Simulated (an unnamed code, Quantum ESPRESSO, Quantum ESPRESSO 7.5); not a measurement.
## Tuning the work function of W(100)

Which overlayers raise and which lower the work function of W(100), and does electronegativity predict it?

Program: Quantum ESPRESSO 7.5. Level of theory: plane-wave DFT, PBE, GBRV ultrasoft pseudopotentials (geometry by the unnamed code with PAW datasets; geometry under PBE). Results are calculated unless marked as measured.

**Measured values to reproduce.**

“Anisotropic work function of elemental crystals” (2019, arxiv:1902.07811) quotes from earlier work for W (clean (100) face, which reconstructs): work function (clean (100) face, which reconstructs) 4.65 eV.

**1. Set-up**

The cell holds 5 atoms: 5 W. Its edges and angles: a = 3.160 Å, b = 3.160 Å, c = 22.320 Å, α = 90.0°, β = 90.0°, γ = 90.0°. It derives from W. Vacuum lies along c.

This is the clean slab. Each overlayer is one atom a surface cell, set on the hollow site and held there by symmetry.

**2. Geometry from the unnamed code, clean face**

The geometry comes first, from a plane-wave PAW code, so that the later runs on this slab share one structure.

File input.yaml:

```yaml
crystal:
  lattice:
    - [3.16, 0.0, 0.0]
    - [0.0, 3.16, 0.0]
    - [0.0, 0.0, 22.32]
  atoms:
    - { symbol: W, position: [0.0, 0.0, 0.3584229391] }
    - { symbol: W, position: [0.5, 0.5, 0.4292114695] }
    - { symbol: W, position: [0.0, 0.0, 0.5] }
    - { symbol: W, position: [0.5, 0.5, 0.5707885305] }
    - { symbol: W, position: [0.0, 0.0, 0.6415770609] }
kpoints:
  mp_grid: { grid: [8, 8, 1] }
hamiltonian:
  xc: pbe
scf:
  occupations: { method: fermi_dirac, width: 0.1 }
  convergence: { dr2_threshold: 1.0e-08 }
efield:
  axis: 3
  dipole_correction: true
  ramp_position: 0.97
  ramp_width: 0.04
relax:
  f_tol: 0.01
  constraints: [{ sites: [0, 1, 2] }]
output:
  write_potential: true
  write_density: true
  volumetric_format: npy
```

Started as:

```sh
dft run input.yaml --threads 4 --pin off --max-ram 8192MiB --backend cpu --events-out ev --progress --plain --runs-dir out
```

Numbers of over 12 decimals in the logs are rounded to 6 here.

The log of the run:

```text
Engine: dft, aarch64-unknown-linux-gnu
Pseudopotentials: kind: paw
Pseudopotential: W, paw, valence charge 14, recommended cutoff 420 eV (normal), W.paw
Functional definition: PBE
  parameter kappa = 0.804
  parameter beta = 0.066725
  exchange = pbe_x(kappa = kappa, mu = beta*pi^2/3)
  correlation = pbe_c(beta = beta)
Crystal: 5 atoms, lattice volume = 222.879 Å³
Basis set: ecut = 420 eV, 4363 PW (Γ), exchange–correlation on 48×48×300 points (8 copies of the dense FFT grid, shifted against one another)
Bands: 42, of which v1, the nominal top of the filled ones, is band 35 counted from 1 (34 counted from 0)
Symmetry: 8 space group operations
k-points: 15 of 64
Non-local potential: W, projectors of the file, l = 0: 3, l = 1: 2, l = 2: 2, l = 3: 1
PAW form: soft (Blöchl's): semilocal exchange-correlation on the pseudo side does not see the compensation charge
PAW one-centre angular grid: W, 590 points (default); XC on 64 Gauss nodes
Initial density: superposition of atomic densities (neutral atoms: chi_scale 0, normalization atom), corrected by the library's trained network
Initial wavefunctions: pseudopotential atomic-orbital guess
Functional: x = pbe(κ = 0.804, μ = 0.219515), c = pbe(β = 0.066725)
SCF iter   1: F=—  HF=-51918.967712 eV  |F-HF|=—  |Δ(HF+E_count)|=         —  Δρ=5.97e-3  dr2=2.28e-1  ethr=1.77e-3  p=-0.000 e·Å  D=-3.01e-4 V/Å  ΔV_dip=0.01 eV  dr2_dipole=9.69e-5  V_vac-E_F(+/−)=4.37/4.36 eV  ⟨swp⟩=8.8  Hψ=3023  notcnv=0
efield: sawtooth ramp at fractional position 0.9700 (set: `efield.ramp_position`, or a place that a band, a saddle search or an elastic batch's reference lends), width 0.0400; the density the first Hamiltonian is built on has a dipole p = -0.000 e·Å; the dipole correction subtracts the counter field D = -3.01e-4 V/Å, which shifts the + side's vacuum level by +0.01 eV against the − side's; the planar-averaged density in the ramp window peaks in size at 3.7e-5 e/Å³
preconditioner: auto → LDOS  [metal: Δε(μ)=0.043 eV  Ē_g=4.220 eV  σ=0.100 eV  W_gap=0.11  n_scr=42 (ndim 8)  ℏωp=13.6 eV  f_vac=0.545  D(μ)=5.77/eV (n_scr^D=42)  β→1.0]
SCF iter   2: F=—  HF=-51918.953591 eV  |F-HF|=—  |Δ(HF+E_count)|=   1.41e-2  Δρ=4.39e-3  dr2=9.96e-2  ethr=3.26e-4  p=-0.000 e·Å  D=-2.19e-5 V/Å  ΔV_dip=0.00 eV  dr2_dipole=1.46e-7  V_vac-E_F(+/−)=4.27/4.27 eV  ⟨swp⟩=2.3  Hψ=1086  notcnv=0
SCF iter   3: F=—  HF=-51918.943166 eV  |F-HF|=—  |Δ(HF+E_count)|=   1.04e-2  Δρ=1.14e-3  dr2=6.73e-3  ethr=1.42e-4  p=-0.000 e·Å  D=-2.98e-5 V/Å  ΔV_dip=0.00 eV  dr2_dipole=6.54e-8  V_vac-E_F(+/−)=4.27/4.27 eV  ⟨swp⟩=2.0  Hψ=951  notcnv=0
SCF iter   4: F=—  HF=-51918.942995 eV  |F-HF|=—  |Δ(HF+E_count)|=   1.71e-4  Δρ=2.95e-4  dr2=2.90e-4  ethr=9.61e-6  p=-0.000 e·Å  D=-6.69e-6 V/Å  ΔV_dip=0.00 eV  dr2_dipole=1.84e-8  V_vac-E_F(+/−)=4.25/4.25 eV  ⟨swp⟩=2.5  Hψ=858  notcnv=0
SCF iter   5: F=—  HF=-51918.943058 eV  |F-HF|=—  |Δ(HF+E_count)|=   6.35e-5  Δρ=1.16e-4  dr2=3.08e-5  ethr=4.14e-7  p=-0.000 e·Å  D=-1.47e-6 V/Å  ΔV_dip=0.00 eV  dr2_dipole=9.89e-9  V_vac-E_F(+/−)=4.24/4.24 eV  ⟨swp⟩=3.1  Hψ=1109  notcnv=0
SCF iter   6: F=—  HF=-51918.943087 eV  |F-HF|=—  |Δ(HF+E_count)|=   2.87e-5  Δρ=3.43e-5  dr2=2.79e-6  ethr=4.40e-8  p=-0.000 e·Å  D=-7.82e-7 V/Å  ΔV_dip=0.00 eV  dr2_dipole=5.58e-11  V_vac-E_F(+/−)=4.24/4.24 eV  ⟨swp⟩=2.9  Hψ=1190  notcnv=0
SCF iter   7: F=—  HF=-51918.943164 eV  |F-HF|=—  |Δ(HF+E_count)|=   7.64e-5  Δρ=9.06e-6  dr2=1.28e-7  ethr=3.99e-9  p=0.000 e·Å  D=4.25e-8 V/Å  ΔV_dip=-0.00 eV  dr2_dipole=1.29e-10  V_vac-E_F(+/−)=4.24/4.24 eV  ⟨swp⟩=2.7  Hψ=1114  notcnv=0
SCF iter   8: F=—  HF=-51918.943164 eV  |F-HF|=—  |Δ(HF+E_count)|=   5.67e-7  Δρ=2.27e-6  dr2=2.04e-8  ethr=1.84e-10  p=0.000 e·Å  D=8.16e-7 V/Å  ΔV_dip=-0.00 eV  dr2_dipole=5.87e-12  V_vac-E_F(+/−)=4.24/4.24 eV  ⟨swp⟩=3.3  Hψ=1320  notcnv=0
SCF iter   9: F=-51918.943164 eV  HF=-51918.943164 eV  |F-HF|=1.69e-9  |Δ(HF+E_count)|=   2.36e-8  Δρ=6.82e-7  dr2=2.53e-9  ethr=1.43e-11  p=0.000 e·Å  D=1.11e-6 V/Å  ΔV_dip=-0.00 eV  dr2_dipole=2.55e-14  V_vac-E_F(+/−)=4.24/4.24 eV  ⟨swp⟩=11.2  Hψ=4728  notcnv=0
SCF 1 converged in 9 iterations: F = -51918.943164 eV  dr2 = 2.53e-9
  greatest PAW one-centre occupation: 1.000 electrons in one spin orbital (limit 2), on the W atom at site 0 (counted from 0), in its partial waves of l = 0
relax step   1: F+E_penalty+E_count = -51918.94316410 eV  Δ(F+E_penalty+E_count) = +0.000e0 eV  max|allowed force component| = 1.640e0 eV/Å  Δτ_max = 0.0000 Å  (9 SCF iters, accepted)
Initial density: handed on by an earlier stage of this run
Initial wavefunctions: those handed on with the density
SCF iter   1: F=—  HF=-51918.970681 eV  |F-HF|=—  |Δ(HF+E_count)|=         —  Δρ=1.35e-2  dr2=2.92e0  ethr=3.10e-3  p=0.000 e·Å  D=1.11e-6 V/Å  ΔV_dip=-0.00 eV  dr2_dipole=8.92e-1  V_vac-E_F(+/−)=4.28/4.28 eV  ⟨swp⟩=6.3  Hψ=1914  notcnv=0
efield: sawtooth ramp at fractional position 0.9700 (set: `efield.ramp_position`, or a place that a band, a saddle search or an elastic batch's reference lends), width 0.0400; the density the first Hamiltonian is built on has a dipole p = 0.000 e·Å; the dipole correction subtracts the counter field D = 1.11e-6 V/Å, which shifts the + side's vacuum level by -0.00 eV against the − side's; the planar-averaged density in the ramp window peaks in size at 1.5e-6 e/Å³
preconditioner: auto → LDOS  [metal: Δε(μ)=0.024 eV  Ē_g=4.376 eV  σ=0.100 eV  W_gap=0.06  n_scr=42 (ndim 8)  ℏωp=13.6 eV  f_vac=0.554  D(μ)=5.15/eV (n_scr^D=26)  β→1.0]
SCF iter   2: F=—  HF=-51918.878317 eV  |F-HF|=—  |Δ(HF+E_count)|=   9.24e-2  Δρ=4.91e-3  dr2=2.13e-1  ethr=3.10e-3  p=0.013 e·Å  D=1.06e-2 V/Å  ΔV_dip=-0.24 eV  dr2_dipole=4.13e-3  V_vac-E_F(+/−)=3.98/4.22 eV  ⟨swp⟩=2.3  Hψ=972  notcnv=0
SCF iter   3: F=—  HF=-51918.858793 eV  |F-HF|=—  |Δ(HF+E_count)|=   1.95e-2  Δρ=2.01e-3  dr2=4.55e-2  ethr=3.04e-4  p=0.003 e·Å  D=2.62e-3 V/Å  ΔV_dip=-0.06 eV  dr2_dipole=3.04e-3  V_vac-E_F(+/−)=4.18/4.24 eV  ⟨swp⟩=2.8  Hψ=1114  notcnv=0
SCF iter   4: F=—  HF=-51918.854648 eV  |F-HF|=—  |Δ(HF+E_count)|=   4.15e-3  Δρ=4.39e-4  dr2=2.18e-3  ethr=6.50e-5  p=0.005 e·Å  D=4.20e-3 V/Å  ΔV_dip=-0.09 eV  dr2_dipole=4.38e-4  V_vac-E_F(+/−)=4.14/4.24 eV  ⟨swp⟩=2.1  Hψ=840  notcnv=0
SCF iter   5: F=—  HF=-51918.854579 eV  |F-HF|=—  |Δ(HF+E_count)|=   6.95e-5  Δρ=1.66e-4  dr2=1.19e-4  ethr=3.11e-6  p=0.006 e·Å  D=4.59e-3 V/Å  ΔV_dip=-0.10 eV  dr2_dipole=6.97e-7  V_vac-E_F(+/−)=4.13/4.24 eV  ⟨swp⟩=2.1  Hψ=959  notcnv=0
[...]
SCF iter   3: F=—  HF=-51919.063979 eV  |F-HF|=—  |Δ(HF+E_count)|=   6.59e-3  Δρ=1.55e-3  dr2=2.26e-2  ethr=9.44e-5  p=0.008 e·Å  D=6.61e-3 V/Å  ΔV_dip=-0.15 eV  dr2_dipole=2.26e-4  V_vac-E_F(+/−)=4.11/4.25 eV  ⟨swp⟩=2.9  Hψ=1187  notcnv=0
SCF iter   4: F=—  HF=-51919.061555 eV  |F-HF|=—  |Δ(HF+E_count)|=   2.42e-3  Δρ=4.38e-4  dr2=1.69e-3  ethr=3.24e-5  p=0.007 e·Å  D=5.94e-3 V/Å  ΔV_dip=-0.13 eV  dr2_dipole=1.28e-5  V_vac-E_F(+/−)=4.12/4.25 eV  ⟨swp⟩=1.9  Hψ=774  notcnv=0
SCF iter   5: F=—  HF=-51919.061398 eV  |F-HF|=—  |Δ(HF+E_count)|=   1.58e-4  Δρ=1.12e-4  dr2=6.46e-5  ethr=2.42e-6  p=0.007 e·Å  D=5.60e-3 V/Å  ΔV_dip=-0.12 eV  dr2_dipole=2.22e-7  V_vac-E_F(+/−)=4.13/4.25 eV  ⟨swp⟩=2.0  Hψ=976  notcnv=0
SCF iter   6: F=—  HF=-51919.061381 eV  |F-HF|=—  |Δ(HF+E_count)|=   1.68e-5  Δρ=3.87e-5  dr2=4.74e-6  ethr=9.23e-8  p=0.007 e·Å  D=5.57e-3 V/Å  ΔV_dip=-0.12 eV  dr2_dipole=1.85e-7  V_vac-E_F(+/−)=4.13/4.25 eV  ⟨swp⟩=2.1  Hψ=947  notcnv=0
SCF iter   7: F=—  HF=-51919.061458 eV  |F-HF|=—  |Δ(HF+E_count)|=   7.70e-5  Δρ=1.28e-5  dr2=7.73e-7  ethr=6.77e-9  p=0.007 e·Å  D=5.57e-3 V/Å  ΔV_dip=-0.12 eV  dr2_dipole=6.41e-8  V_vac-E_F(+/−)=4.13/4.25 eV  ⟨swp⟩=2.9  Hψ=1098  notcnv=0
SCF iter   8: F=—  HF=-51919.061458 eV  |F-HF|=—  |Δ(HF+E_count)|=   1.18e-7  Δρ=2.81e-6  dr2=2.59e-8  ethr=1.10e-9  p=0.007 e·Å  D=5.59e-3 V/Å  ΔV_dip=-0.12 eV  dr2_dipole=2.08e-9  V_vac-E_F(+/−)=4.13/4.25 eV  ⟨swp⟩=2.5  Hψ=970  notcnv=0
SCF iter   9: F=-51919.061458 eV  HF=-51919.061458 eV  |F-HF|=2.73e-9  |Δ(HF+E_count)|=   9.56e-8  Δρ=1.16e-6  dr2=6.86e-9  ethr=1.43e-11  p=0.007 e·Å  D=5.60e-3 V/Å  ΔV_dip=-0.12 eV  dr2_dipole=4.14e-10  V_vac-E_F(+/−)=4.13/4.25 eV  ⟨swp⟩=11.5  Hψ=4912  notcnv=0
SCF 3 converged in 9 iterations: F = -51919.061458 eV  dr2 = 6.86e-9
relax step   3: F+E_penalty+E_count = -51919.06145800 eV  Δ(F+E_penalty+E_count) = -1.183e-1 eV  max|allowed force component| = 1.300e-1 eV/Å  Δτ_max = 0.0954 Å  (9 SCF iters, accepted)
[...]
relax step   4: F+E_penalty+E_count = -51919.06214548 eV  Δ(F+E_penalty+E_count) = -6.875e-4 eV  max|allowed force component| = 1.302e-2 eV/Å  Δτ_max = 0.0104 Å  (7 SCF iters, accepted)
SCF iter   1: F=—  HF=-51919.062143 eV  |F-HF|=—  |Δ(HF+E_count)|=         —  Δρ=2.45e-4  dr2=9.69e-4  ethr=3.20e-6  p=0.007 e·Å  D=5.40e-3 V/Å  ΔV_dip=-0.12 eV  dr2_dipole=2.93e-4  V_vac-E_F(+/−)=4.13/4.25 eV  ⟨swp⟩=2.0  Hψ=1074  notcnv=0
efield: sawtooth ramp at fractional position 0.9700 (set: `efield.ramp_position`, or a place that a band, a saddle search or an elastic batch's reference lends), width 0.0400; the density the first Hamiltonian is built on has a dipole p = 0.007 e·Å; the dipole correction subtracts the counter field D = 5.40e-3 V/Å, which shifts the + side's vacuum level by -0.12 eV against the − side's; the planar-averaged density in the ramp window peaks in size at 2.2e-6 e/Å³
preconditioner: auto → LDOS  [metal: Δε(μ)=0.031 eV  Ē_g=4.266 eV  σ=0.100 eV  W_gap=0.08  n_scr=42 (ndim 8)  ℏωp=13.6 eV  f_vac=0.548  D(μ)=5.41/eV (n_scr^D=34)  β→1.0]
SCF iter   2: F=—  HF=-51919.062118 eV  |F-HF|=—  |Δ(HF+E_count)|=   2.53e-5  Δρ=1.15e-4  dr2=1.50e-4  ethr=1.38e-6  p=0.007 e·Å  D=5.51e-3 V/Å  ΔV_dip=-0.12 eV  dr2_dipole=4.96e-6  V_vac-E_F(+/−)=4.13/4.25 eV  ⟨swp⟩=1.3  Hψ=759  notcnv=0
SCF iter   3: F=—  HF=-51919.062109 eV  |F-HF|=—  |Δ(HF+E_count)|=   8.06e-6  Δρ=6.50e-5  dr2=3.79e-5  ethr=2.14e-7  p=0.007 e·Å  D=5.44e-3 V/Å  ΔV_dip=-0.12 eV  dr2_dipole=1.69e-6  V_vac-E_F(+/−)=4.13/4.25 eV  ⟨swp⟩=2.5  Hψ=965  notcnv=0
SCF iter   4: F=—  HF=-51919.062081 eV  |F-HF|=—  |Δ(HF+E_count)|=   2.81e-5  Δρ=1.19e-5  dr2=1.41e-6  ethr=5.41e-8  p=0.007 e·Å  D=5.44e-3 V/Å  ΔV_dip=-0.12 eV  dr2_dipole=8.53e-8  V_vac-E_F(+/−)=4.13/4.25 eV  ⟨swp⟩=2.0  Hψ=838  notcnv=0
SCF iter   5: F=—  HF=-51919.062158 eV  |F-HF|=—  |Δ(HF+E_count)|=   7.68e-5  Δρ=4.97e-6  dr2=1.76e-7  ethr=2.02e-9  p=0.007 e·Å  D=5.43e-3 V/Å  ΔV_dip=-0.12 eV  dr2_dipole=1.50e-9  V_vac-E_F(+/−)=4.13/4.25 eV  ⟨swp⟩=2.0  Hψ=886  notcnv=0
SCF iter   6: F=-51919.062158 eV  HF=-51919.062158 eV  |F-HF|=2.23e-9  |Δ(HF+E_count)|=   1.13e-9  Δρ=1.16e-6  dr2=1.00e-8  ethr=1.43e-11  p=0.007 e·Å  D=5.42e-3 V/Å  ΔV_dip=-0.12 eV  dr2_dipole=4.09e-13  V_vac-E_F(+/−)=4.13/4.25 eV  ⟨swp⟩=10.3  Hψ=5298  notcnv=0
SCF 5 converged in 6 iterations: F = -51919.062158 eV  dr2 = 1.00e-8
relax step   5: F+E_penalty+E_count = -51919.06215811 eV  Δ(F+E_penalty+E_count) = -1.263e-5 eV  max|allowed force component| = 8.424e-3 eV/Å  Δτ_max = 0.0027 Å  (6 SCF iters, accepted)
NSCF: frozen V_eff on 15 k-points
the band table was solved once a step of the walk had ended and its energy, with any forces and stress, was formed, with the checks that follow a solve (3035 applications of the Hamiltonian). They found nothing against the state; the energy, forces and stress were not computed again (output.eigenvalues in the input reference)
WARN: The output density's exchange-correlation potential varies sharply where the density is thin. Do not read a vacuum level from v_tot or v_xc, or from such a field of the output density. On a cell that repeats whose density bears no net charge and no dipole along the vacuum's axis use v_es (v_loc + v_h of the components); under efield.dipole_correction with no amplitude use v_es + v_field, which holds any externa [...]
SCF converged after 6 iterations
Free energy (F): -51919.062158 eV
Harris-Foulkes:  -51919.062158 eV  (|F-HF|=2.23e-9)
Internal energy: -51918.887272 eV  (E = F + TS)
E sigma→0 (E₀):  -51918.974715 eV
Entropy (-TS):   -0.174886 eV (-34.977 meV/atom)
Fermi energy:    5.419683 eV
Dipole field:    D = 0.005417 V/Å  (p = 0.006672 e·Å, saw-weighted, corrected)
Work function:   Φ+ = 4.1293 eV   Φ− = 4.2502 eV
Levels:          The Fermi level and band energies are counted from a zero that moves with the ramp; work functions are not
--- Per-component energies (eV) ---
  E_band       = -1590.509604
  E_kinetic    = 2239.413677
  E_local      = -72909.549951  (includes V_loc(G=0)·N_el)
  E_nonlocal   = 8.083849
  E_hartree    = 35440.654903
  E_xc         = -1327.478634
  E_vxc        = -1184.435842  (∫ρ·V_xc dr)
  E_paw        = -42812.979700  (= ΣΔE_a)
  E_vpaw       = -625.251947  (= ΣTr[D̂ρ^β])
  E_aug_tail   = -0.000289  (compensation charges beyond the density's cutoff)
  E_efield     = 0.000018  (sawtooth field / dipole correction)
  E_vefield    = -0.082815  (∫n·V_field dr)
  E_ewald      = 27442.968854
  E_smearing   = -0.174886  (= −TS)
  E_closure    = 0.000000  (closes the sum)
  Σ components = -51919.062158   (vs F -51919.062158, Δ=0.00e0)
--- Forces (eV/Å), atoms counted from 1 ---
  atom   1  W      0.00000000     0.00000000     1.18368980
  atom   2  W     -0.00000000     0.00000000    -1.15017408
  atom   3  W      0.00000000     0.00000000    -0.04309444
  atom   4  W      0.00000000     0.00000000     0.00842444
  atom   5  W     -0.00000000     0.00000000     0.00105672
  max |Σ_I F_I| component: 9.76e-5 eV/Å
--- Band table (eV; the first three rows and the last of 15) ---
  k-point 0: bands = [... 31 lower, 4.7572, 4.7572, 5.0555, 5.1875, 5.3475, 5.5082, 5.5173, 5.5173, ... 3 higher]
  k-point 1: bands = [... 31 lower, 4.6935, 4.8231, 4.8263, 4.9684, 5.3720, 5.6404, 6.2820, 6.3411, ... 3 higher]
  k-point 2: bands = [... 31 lower, 4.2402, 4.3303, 4.6266, 4.6976, 6.0738, 6.1259, 6.1938, 6.5195, ... 3 higher]
  k-point 14: bands = [... 31 lower, 4.4713, 4.4713, 7.1830, 7.1830, 7.2441, 7.3804, 7.7968, 7.7968, ... 3 higher]
--- Relaxed structure (5 steps of the walk, 4 accepted, 0 SCFs on fresh bases) ---
  F+E_penalty+E_count = -51919.06215811 eV   max|allowed force component| = 8.424e-3 eV/Å
  atoms:
    - { symbol: W, position: [0.0, 0.0, 0.3584229391] }
    - { symbol: W, position: [0.500000, 0.500000, 0.429211] }
    - { symbol: W, position: [0.0, 0.0, 0.500000] }
    - { symbol: W, position: [0.500000, 0.500000, 0.573668] }
    - { symbol: W, position: [0, 0.0, 0.637647] }
```

Wall time 13 s (4 threads of Arm Neoverse V2, shared host); peak memory 0.54 GiB.

Step by step:

| step | energy less that of the first step (eV) | largest force component (eV/Å) |
| --- | --- | --- |
| 1 | 0.0000 | 1.6397 |
| 2 | 0.0885 | 2.4132 |
| 3 | -0.1183 | 0.1300 |
| 4 | -0.1190 | 0.0130 |
| 5 | -0.1190 | 0.0084 |

Relaxation step 2 was tried and not accepted.

Forces are held to the 8 operations that the run works with; a distortion that breaks them can't arise in this run.

The atoms that moved most (Å):

| atom | dx | dy | dz | length |
| --- | --- | --- | --- | --- |
| W5 | 0.000 | 0.000 | -0.088 | 0.088 |
| W4 | 0.000 | 0.000 | 0.064 | 0.064 |

The relaxation lowers the energy by 24 meV an atom. Held were the atoms numbered 1, 2 and 3; the forces quoted are those on the free ones.

Read from the output:

```
free energy                     : -51919.0622 eV
energy at zero smearing         : -51918.9747 eV
smearing term TS                : 0.1749 eV
Fermi energy                    : 5.420 eV
symmetry operations             : 8
work function of the upper face : 4.129 eV
work function of the lower face : 4.250 eV
dipole along the normal         : 0.006672 e·Å
```

[end of part 1 of 7]

[Logs are printed without paths, hosts, clocks, repeated set-up lines and the standing remarks that a program may print on its own settings, such as how far it seeks lower states.]

[Hosts, paths, dates, database ids (printed as entryN), source tags and the programs' standing remarks are cut or masked in the printed files.]

[Maps of the electrostatic potential energy from the unnamed code leave out the sawtooth potential of an applied field or a dipole correction, so their vacuum need not be flat; planar profiles and work functions include it.]
